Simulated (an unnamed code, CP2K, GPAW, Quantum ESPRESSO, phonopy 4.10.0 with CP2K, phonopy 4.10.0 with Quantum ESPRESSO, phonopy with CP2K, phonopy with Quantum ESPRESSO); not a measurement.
## Ta (Im-3m): bases and programs for finite displacements

How far do programs and bases agree on the phonons of Ta (Im-3m)?

Calculated with Quantum ESPRESSO 7.5; DFT PBE, plane waves, GBRV ultrasoft pseudopotentials (first level).

## 1. The starting structure

The structure is cubic, space group Im-3m (No. 229). Conventional cell: a = 3.303 Å, b = 3.303 Å, c = 3.303 Å, α = 90.00°, β = 90.00°, γ = 90.00°. Nearest to Ta lie 8 Ta at 2.86 Å.

Structure file:

```cif
data_structure
_symmetry_space_group_name_H-M 'P 1'
_symmetry_Int_Tables_number 1
_cell_length_a 2.8601
_cell_length_b 2.8601
_cell_length_c 2.8601
_cell_angle_alpha 70.529
_cell_angle_beta 109.471
_cell_angle_gamma 70.529
_cell_volume 18.01
loop_
_atom_site_label
_atom_site_type_symbol
_atom_site_fract_x
_atom_site_fract_y
_atom_site_fract_z
_atom_site_occupancy
Ta1 Ta 0.00000 0.00000 0.00000 1
```

## 2. A probe with smearing

A cheap run with smearing and empty bands tells whether the crystal has a gap, which sets the smearing width and the k meshes later on.

This step: DFT PBE, scalar-relativistic, plane waves, PAW; PAW set soft_1 (unnamed code).

input.yaml

```yaml
crystal:
  lattice:
    - [1.65128, 1.65128, 1.65128]
    - [-1.65128, 1.65128, 1.65128]
    - [-1.65128, -1.65128, 1.65128]
  atoms:
    - { symbol: Ta, position: [0.0, 0.0, 0.0] }
kpoints:
  mp_grid: { grid: [8, 8, 8] }
hamiltonian:
  xc: pbe
  pseudopotentials: { kind: paw, paw: { folder: soft_1 } }
scf:
  occupations: { method: gaussian, width: 0.1 }
output:
  forces: true
  stress: true
  eigenvalues: true
```

Run with:

```console
$ dft run input.yaml --threads 8 --pin off --max-ram 17408MiB --backend cpu --events-out ev --progress --plain --runs-dir out
```

Numbers of over 12 decimals in the logs are rounded to 6 here.

What it wrote:

```text
Engine: dft, x86_64-unknown-linux-gnu
Pseudopotentials: kind: paw
Pseudopotential: Ta, paw, valence charge 13, recommended cutoff 420 eV (normal), soft_1/Ta.paw
Functional definition: PBE
  parameter kappa = 0.804
  parameter beta = 0.066725
  exchange = pbe_x(kappa = kappa, mu = beta*pi^2/3)
  correlation = pbe_c(beta = beta)
Crystal: 1 atoms, lattice volume = 18.010 Å³
Basis set: ecut = 420 eV, 369 PW (Γ), exchange–correlation on 40×40×40 points (8 copies of the dense FFT grid, shifted against one another)
Bands: 11, of which v1, the nominal top of the filled ones, is band 7 counted from 1 (6 counted from 0)
Symmetry: 48 space group operations
Space group: Im-3m (ITA 229), of the structure as read, at distance tolerance 2.6e-5 Å
k-points: 29 of 512
Non-local potential: Ta, projectors of the file, l = 0: 3, l = 1: 2, l = 2: 2, l = 3: 1
[...]
E_vpaw       = -103.040244  (= ΣTr[D̂ρ^β])
  E_aug_tail   = 0.000097  (compensation charges beyond the density's cutoff)
  E_ewald      = -1340.811443
  E_smearing   = -0.003710  (= −TS)
  E_closure    = 0.000000  (closes the sum)
  Σ components = -9933.256575   (vs F -9933.256575, Δ=0.00e0)
--- Forces (eV/Å), atoms counted from 1 ---
  atom   1  Ta     0.00000000    -0.00000000     0.00000000
  max |Σ_I F_I| component: 1.08e-32 eV/Å
--- Stress (GPa, compression-positive) ---
        1.013962       0.000000       0.000000
        0.000000       1.013962       0.000000
        0.000000      -0.000000       1.013962
  P = ⅓ Tr σ = 1.0140 GPa (10.140 kbar)
--- Band table (eV; the first three rows and the last of 29) ---
  k-point 0: bands = [... 3 lower, -14.4735, 10.5922, 19.2565, 19.2565, 19.2565, 22.5314, 22.5314, 33.0875]
  k-point 1: bands = [... 3 lower, -14.4745, 11.2675, 18.8332, 19.0734, 19.9342, 21.9907, 22.5421, 33.6256]
  k-point 2: bands = [... 3 lower, -14.4771, 12.8836, 17.9651, 18.4240, 21.8553, 21.9436, 22.7134, 33.3712]
  k-point 28: bands = [... 3 lower, -15.2974, 14.7030, 14.7030, 25.3754, 25.3754, 25.3754, 27.1025, 27.1025]
[key lines of the parts left out:]
SCF converged after 6 iterations
Free energy (F): -9933.256575 eV
Fermi energy:    18.522115 eV
```

Run time: 0.19 s. Hardware: 8 threads of AMD EPYC 9B14 (Zen 4), shared host; peak memory 0.32 GiB; 0.58 s of CPU time.

Numbers from this step:

* pressure: 1.014 GPa
* volume per atom: 18.01 Å³
* gap on the k-mesh: 0 eV

No gap opens on this mesh, so smearing is kept; the start stands at 1.0 GPa.

## 3. Relaxing the cell, Quantum ESPRESSO PBE

A level has its own equilibrium cell, which is sought here; levels that aren't relaxed below take the first one's cell. Plane waves with GBRV ultrasoft potentials: the basis doesn't move with the atoms and converges with the cutoff.

This step: DFT PBE, plane waves, GBRV ultrasoft pseudopotentials (Quantum ESPRESSO 7.5).

relax.py

```python
import os
import numpy as np
from ase.io import read, write
from ase.calculators.espresso import Espresso, EspressoProfile
from ase.constraints import FixSymmetry
from ase.optimize import BFGS
from ase.filters import FrechetCellFilter

def calculator(label):
    return Espresso(profile=EspressoProfile(command='mpirun -n 8 pw.x -nk 8', pseudo_dir=os.path.abspath('pseudo')), directory=label,
                    pseudopotentials={'Ta': 'Ta.upf'}, kpts=(18, 18, 18),
                    input_data=dict(ecutwfc=54.0, ecutrho=324.0, occupations='smearing', smearing='fd', degauss=0.00735, conv_thr=1e-10,
                                    mixing_beta=0.7, electron_maxstep=200, tprnfor=True, tstress=True))

atoms = read('POSCAR')
atoms.set_constraint(FixSymmetry(atoms, symprec=1e-3))
atoms.calc = calculator('relax')
opt = BFGS(FrechetCellFilter(atoms), trajectory='relax.traj')
if not opt.run(fmax=0.002, steps=80):
    raise RuntimeError('relaxation not converged')
print('cell', atoms.cell.cellpar().round(4), 'volume per atom', round(atoms.get_volume() / len(atoms), 4))
```

POSCAR

```
Ta
 1.0000000000000000
     1.6512800000000001    1.6512800000000001    1.6512800000000001
    -1.6512800000000001    1.6512800000000001    1.6512800000000001
    -1.6512800000000001   -1.6512800000000001    1.6512800000000001
 Ta 
   1
Direct
  0.0000000000000000  0.0000000000000000  0.0000000000000000
```

Run with:

```console
$ python relax.py
```

What it wrote:

```text
[clock times left out]
Step          Energy          fmax
BFGS:    0    -1930.427105        0.330528
BFGS:    1    -1930.429646        0.012982
BFGS:    2    -1930.429657        0.000235
cell [  2.8742   2.8742   2.8742  70.5288 109.4712  70.5288] volume per atom 18.2779
```

The steps of the relaxation:

| step | energy less that of the first step (eV) | volume (Å³) |
| --- | --- | --- |
| 1 | 0.0000 | 18.01 |
| 2 | -0.0025 | 18.27 |
| 3 | -0.0026 | 18.28 |

| conventional cell, symmetrised | before | after | change |
| --- | --- | --- | --- |
| a (Å) | 3.303 | 3.319 | +0.5 % |
| b (Å) | 3.303 | 3.319 | +0.5 % |
| c (Å) | 3.303 | 3.319 | +0.5 % |
| volume (Å³/atom) | 18.01 | 18.28 | +1.5 % |

Final coordinates:

```
CELL_PARAMETERS angstrom
1.65942 1.65942 1.65942
-1.65942 1.65942 1.65942
-1.65942 -1.65942 1.65942
ATOMIC_POSITIONS crystal
Ta 0.00000 0.00000 0.00000
```

Numbers from this step:

```
volume per atom : 18.28 Å³
```

The cutoff is raised for this step, since the stress converges more slowly than the forces and a low one would shrink the cell.

## 4. Forces on displaced supercells, Quantum ESPRESSO PBE (own cell)

Moving one atom of a 3×3×3 supercell by 0.02 Å and reading all forces gives a row of force constants; symmetry keeps the number of cells small.

forces.py

```python
import os
import numpy as np
from ase.io import read, write
from ase.calculators.espresso import Espresso, EspressoProfile
from glob import glob

def calculator(label):
    return Espresso(profile=EspressoProfile(command='mpirun -n 8 pw.x -nk 8', pseudo_dir=os.path.abspath('pseudo')), directory=label,
                    pseudopotentials={'Ta': 'Ta.upf'}, kpts=(5, 5, 5),
                    input_data=dict(ecutwfc=40.0, ecutrho=240.0, occupations='smearing', smearing='fd', degauss=0.00735, conv_thr=1e-10,
                                    mixing_beta=0.7, electron_maxstep=200, tprnfor=True, tstress=False))

forces = []
for name in sorted(glob('POSCAR-*')):
    atoms = read(name, format='vasp')
    atoms.calc = calculator(name.replace('POSCAR', 'disp'))
    forces.append(atoms.get_forces())
    print(name, 'energy', round(atoms.get_potential_energy(), 6), 'eV  largest force', round(float(abs(forces[-1]).max()), 5), 'eV/A', flush=True)
np.save('forces.npy', np.array(forces))
```

POSCAR

```
Ta
 1.0000000000000000
     1.6594158000000010    1.6594157999999999    1.6594158000000014
    -1.6594158000000006    1.6594158000000006    1.6594157999999999
    -1.6594157999999994   -1.6594157999999997    1.6594158000000001
 Ta 
   1
Direct
  0.0000000000000000 -0.0000000000000000 -0.0000000000000000
```

displace.py

```python
import phonopy
from phonopy.interface.calculator import read_crystal_structure, write_supercells_with_displacements

cell, info = read_crystal_structure('POSCAR', interface_mode='vasp')
ph = phonopy.Phonopy(cell, supercell_matrix=[3, 3, 3], primitive_matrix='P')
ph.generate_displacements(distance=0.02)
write_supercells_with_displacements('vasp', ph.supercell, ph.supercells_with_displacements)
ph.save('phonopy_disp.yaml')
print(len(ph.supercells_with_displacements), 'displaced supercells of', len(ph.supercell), 'atoms')
```

Run with:

```console
$ python displace.py
$ python forces.py
```

What it wrote:

```text
POSCAR-001 energy -52120.432125 eV  largest force 0.10376 eV/A
```

The largest force component is 0.10 eV/Å. The forces are taken at 40 Ry, well under the cutoff of the relaxation, so they carry a larger basis error.

## 5. From forces to phonons, Quantum ESPRESSO PBE (own cell)

Forces over shifts give the constants, symmetry fills in the rest, and the drift of the forces is removed so that the acoustic modes vanish at Γ. Only wavevectors that fit the supercell are exact.

phonons.py

```python
import numpy as np
import phonopy

ph = phonopy.load('phonopy_disp.yaml', produce_fc=False, is_nac=False)
f = np.load('forces.npy')
ph.forces = f - f.mean(axis=1, keepdims=True)
ph.produce_force_constants()
ph.symmetrize_force_constants()
ph.run_mesh([3, 3, 3], is_gamma_center=True)
for q, w, x in zip(ph.mesh.qpoints, ph.mesh.weights, ph.mesh.frequencies):
    print('q', np.round(q, 4), 'weight', w, 'THz', np.round(x, 3))
ph.run_mesh([15, 15, 15], is_gamma_center=True)
ph.run_thermal_properties(temperatures=[100, 300], cutoff_frequency=0.05)
for t, F, S, C in zip(*ph.thermal_properties.thermal_properties):
    print(f'T {t:.0f} K  F {F:.3f} kJ/mol  S {S:.3f} J/K/mol  Cv {C:.3f} J/K/mol')
```

Run with:

```console
$ python phonons.py
```

What it wrote:

```text
q [0. 0. 0.] weight 1 THz [-0.  0.  0.]
q [0.3333 0.     0.    ] weight 12 THz [2.26  3.254 3.841]
q [-0.3333  0.3333  0.    ] weight 8 THz [2.51  3.819 3.819]
q [0.3333 0.3333 0.3333] weight 6 THz [4.238 4.341 4.341]
T 100 K  F 1.413 kJ/mol  S 16.316 J/K/mol  Cv 19.967 J/K/mol
T 300 K  F -4.731 kJ/mol  S 41.346 J/K/mol  Cv 24.302 J/K/mol
```

Numbers from this step:

```yaml
share_of_modes_beyond_3i_cm_minus1_on_the_dense_interpolated_mesh: 0
mean_frequency: 113 cm⁻¹
debye_temperature_second_moment: 216 K
logarithmic_mean_frequency: 109.3 cm⁻¹
lowest_frequency_on_the_path: 0 cm⁻¹
lowest_mode_on_the_q_mesh_acoustic_ones_at_the_zone_centre_apart: 75.39 cm⁻¹
zero_point_energy_per_atom: 21.02 meV
heat_capacity_at_300_k: 24.31 J/(mol atoms K)
vibrational_entropy_at_300_k: 41.38 J/(mol atoms K)
```

Frequencies (cm⁻¹) at each irreducible wavevector; negative means imaginary. Frequencies by wavevector:

| q (fractions) | star | mode 1 | mode 2 | mode 3 |
| --- | --- | --- | --- | --- |
| 0 0 0 | 1 | 0 | 0 | 0 |
| 0.3333 0 0 | 12 | 75.39 | 108.5 | 128.1 |
| -0.3333 0.3333 0 | 8 | 83.71 | 127.4 | 127.4 |
| 0.3333 0.3333 0.3333 | 6 | 141.4 | 144.8 | 144.8 |

Phonopy, no LO-TO term. The phonon branches at the labelled points (cm⁻¹):

| point | branch 1 | branch 2 | branch 3 |
| --- | --- | --- | --- |
| Γ | 0 | 0 | 0 |
| halfway | 120 | 126 | 126 |
| H | 156 | 156 | 156 |
| halfway | 127 | 144 | 156 |
| N | 78 | 120 | 145 |
| halfway | 67 | 92 | 106 |
| Γ | 0 | 0 | 0 |
| halfway | 83 | 83 | 118 |
| P | 90 | 90 | 90 |
| halfway | 109 | 144 | 144 |
| H | 156 | 156 | 156 |
| jump to P | 90 | 90 | 90 |
| halfway | 74 | 106 | 127 |
| N | 78 | 120 | 145 |

The phonon branches as a text plot (rows in cm⁻¹):

```
    154 |          ********                            ****
    147 |        **    **  ****                      **  *      *
    141 |        *       *                              *      *
    134 |       *       * *    *                    *  *      *
    128 |      *         * **   *
    121 |      *             **             **        *      *  *
    115 |                      *           *  *    *           *
    108 |     *           *     **        *       *  *      * *
    101 |                                      *             *
     95 |    *             *     **      *       *  *      **
     88 |    *              *               *****          *
     82 |                         *        *     *         *
     75 |   *                ****  *    * *       **        *****
     69 |   *                    * *     *
     62 |                         *
     56 |                               *
     49 |  *                       *   *
     43 |                           *
     36 |                           *  *
     29 |                           *
     23 | *                          *
     16 |                            *
     10 |
      3 |*                            *
         Γ           H       N        Γ         P        H|P    N
```

Harmonic thermodynamic functions per atom, summed by phonopy over a mesh off the zone centre; melting is ignored. Thermodynamic functions:

| T (K) | F_vib (meV/atom) | S (J/mol-atom/K) | C_V (J/mol-atom/K) |
| --- | --- | --- | --- |
| 0 | 21.02 | 0 | 0 |
| 50 | 20.29 | 5.192 | 11.35 |
| 100 | 14.63 | 16.34 | 19.98 |
| 200 | -10.94 | 31.65 | 23.55 |
| 300 | -49.1 | 41.38 | 24.31 |
| 400 | -95.8 | 48.41 | 24.58 |
| 500 | -148.9 | 53.91 | 24.71 |
| 600 | -207.2 | 58.43 | 24.78 |
| 700 | -269.8 | 62.25 | 24.82 |
| 800 | -336.1 | 65.57 | 24.85 |
| 900 | -405.6 | 68.5 | 24.87 |
| 1000 | -477.9 | 71.12 | 24.89 |

The lowest mode on the 3×3×3 mesh, acoustic ones at Γ apart, lies at 75 cm⁻¹.

## 6. Forces on displaced supercells, GPAW PBE szp(dzp)

Atomic orbitals (szp(dzp)) on a grid make a smaller and less complete basis than plane waves.

This step: DFT PBE, scalar-relativistic, numerical atomic orbitals (szp(dzp)), GPAW PAW setups (GPAW 26.7.0).

forces.py

```python
import os
import numpy as np
from ase.io import read, write
from gpaw import GPAW, FermiDirac
from glob import glob
from ase.parallel import parprint, world

def calculator(label):
    return GPAW(mode='lcao', basis='szp(dzp)', h=0.14, xc='PBE', kpts={'size': (5, 5, 5), 'gamma': True},
                occupations=FermiDirac(0.1), convergence={'density': 1e-7}, maxiter=200, txt=label + '.txt')

forces = []
for name in sorted(glob('POSCAR-*')):
    atoms = read(name, format='vasp')
    atoms.calc = calculator(name.replace('POSCAR', 'disp'))
    forces.append(atoms.get_forces())
    parprint(name, 'energy', round(atoms.get_potential_energy(), 6), 'eV  largest force', round(float(abs(forces[-1]).max()), 5), 'eV/A', flush=True)
if world.rank == 0:
    np.save('forces.npy', np.array(forces))
```

POSCAR is that of step 4.

displace.py is that of step 4.

Run with:

```console
$ python displace.py
$ mpirun -n 8 gpaw python forces.py
```

What it wrote:

```text

```

The run was cut off at its time limit.

The time allotted to this level ran out, so this level gives no phonons.

## 7. Displaced cells, CP2K PBE DZVP-MOLOPT-SR-GTH

Gaussian orbitals (DZVP-MOLOPT-SR-GTH) carry the states and a plane-wave grid the density; both limit the forces.

This step: DFT PBE, Gaussian and plane waves, DZVP-MOLOPT-SR-GTH basis, GTH pseudopotentials (CP2K 2026.2).

forces.py

```python
import os
import numpy as np
from ase.io import read, write
from ase.units import Rydberg
from ase.calculators.cp2k import CP2K
from glob import glob

INP = '''&FORCE_EVAL
 &DFT
  &XC
   &XC_FUNCTIONAL PBE
   &END
  &END
  &MGRID
   REL_CUTOFF 60
  &END
  &QS
   EPS_DEFAULT 1E-12
  &END
  &KPOINTS
   SCHEME MONKHORST-PACK 2 2 2
   GAMMA_CENTERED T
  &END
  &SCF
   EPS_SCF 2E-8
   SCF_GUESS ATOMIC
   ADDED_MOS 54
   &DIAGONALIZATION
   &END
   &MIXING
    METHOD BROYDEN_MIXING
    ALPHA 0.2
    NBUFFER 10
   &END
   &SMEAR
    METHOD FERMI_DIRAC
    ELECTRONIC_TEMPERATURE 1160
   &END
  &END
 &END
&END'''

def calculator(label):
    return CP2K(command='mpirun -n 8 cp2k.psmp -s', label=label, xc=None, basis_set='DZVP-MOLOPT-SR-GTH', basis_set_file='BASIS_MOLOPT',
                potential_file='GTH_POTENTIALS', pseudo_potential='GTH-PBE', cutoff=800 * Rydberg, max_scf=200,
                stress_tensor=False, print_level='MEDIUM', inp=INP)

forces = []
for name in sorted(glob('POSCAR-*')):
    atoms = read(name, format='vasp')
    atoms.calc = calculator(name.replace('POSCAR', 'disp'))
    forces.append(atoms.get_forces())
    print(name, 'energy', round(atoms.get_potential_energy(), 6), 'eV  largest force', round(float(abs(forces[-1]).max()), 5), 'eV/A', flush=True)
    atoms.calc.close()
np.save('forces.npy', np.array(forces))
```

POSCAR is that of step 6.

displace.py is that of step 6.

Run with:

```console
$ python displace.py
$ python forces.py
```

What it wrote:

```text
POSCAR-001 energy -42783.957834 eV  largest force 0.06396 eV/A
```

Worked out from the results:

| Item | Value |
| --- | --- |
| net force left over, by displaced cell | 1.00e-5 eV/Å |

The largest force component is 0.064 eV/Å.

## 8. From forces to phonons, CP2K PBE DZVP-MOLOPT-SR-GTH

phonons.py is that of step 5.

Run with:

```console
$ python phonons.py
```

What it wrote:

```text
q [0. 0. 0.] weight 1 THz [-0.  0.  0.]
q [0.3333 0.     0.    ] weight 12 THz [1.694 3.108 3.341]
q [-0.3333  0.3333  0.    ] weight 8 THz [0.295 2.71  2.71 ]
q [0.3333 0.3333 0.3333] weight 6 THz [2.751 3.63  3.63 ]
T 100 K  F 0.618 kJ/mol  S 21.360 J/K/mol  Cv 20.836 J/K/mol
T 300 K  F -6.548 kJ/mol  S 46.295 J/K/mol  Cv 23.673 J/K/mol
```

Worked out from the results:

```yaml
share_of_modes_beyond_3i_cm_minus1_on_the_dense_interpolated_mesh: 0.0363
lowest_frequency_on_the_path: -56.20 cm⁻¹
lowest_mode_on_the_q_mesh_acoustic_ones_at_the_zone_centre_apart: 9.83 cm⁻¹
```

Frequencies (cm⁻¹) at each irreducible wavevector; negative means imaginary. Frequencies by wavevector:

| q (fractions) | star | mode 1 | mode 2 | mode 3 |
| --- | --- | --- | --- | --- |
| 0 0 0 | 1 | 0 | 0 | 0 |
| 0.3333 0 0 | 12 | 56.5 | 103.7 | 111.5 |
| -0.3333 0.3333 0 | 8 | 9.83 | 90.4 | 90.4 |
| 0.3333 0.3333 0.3333 | 6 | 91.77 | 121.1 | 121.1 |

(Part 1 of 2 ends here.)

[Host names and launcher messages were left out of these logs when they were recorded.]

[Logs are printed without paths, hosts, clocks, repeated set-up lines and the standing remarks that a program may print on its own settings, such as how far it seeks lower states.]

[Hosts, paths, dates, database ids (printed as entryN), source tags and the programs' standing remarks are cut or masked in the printed files.]
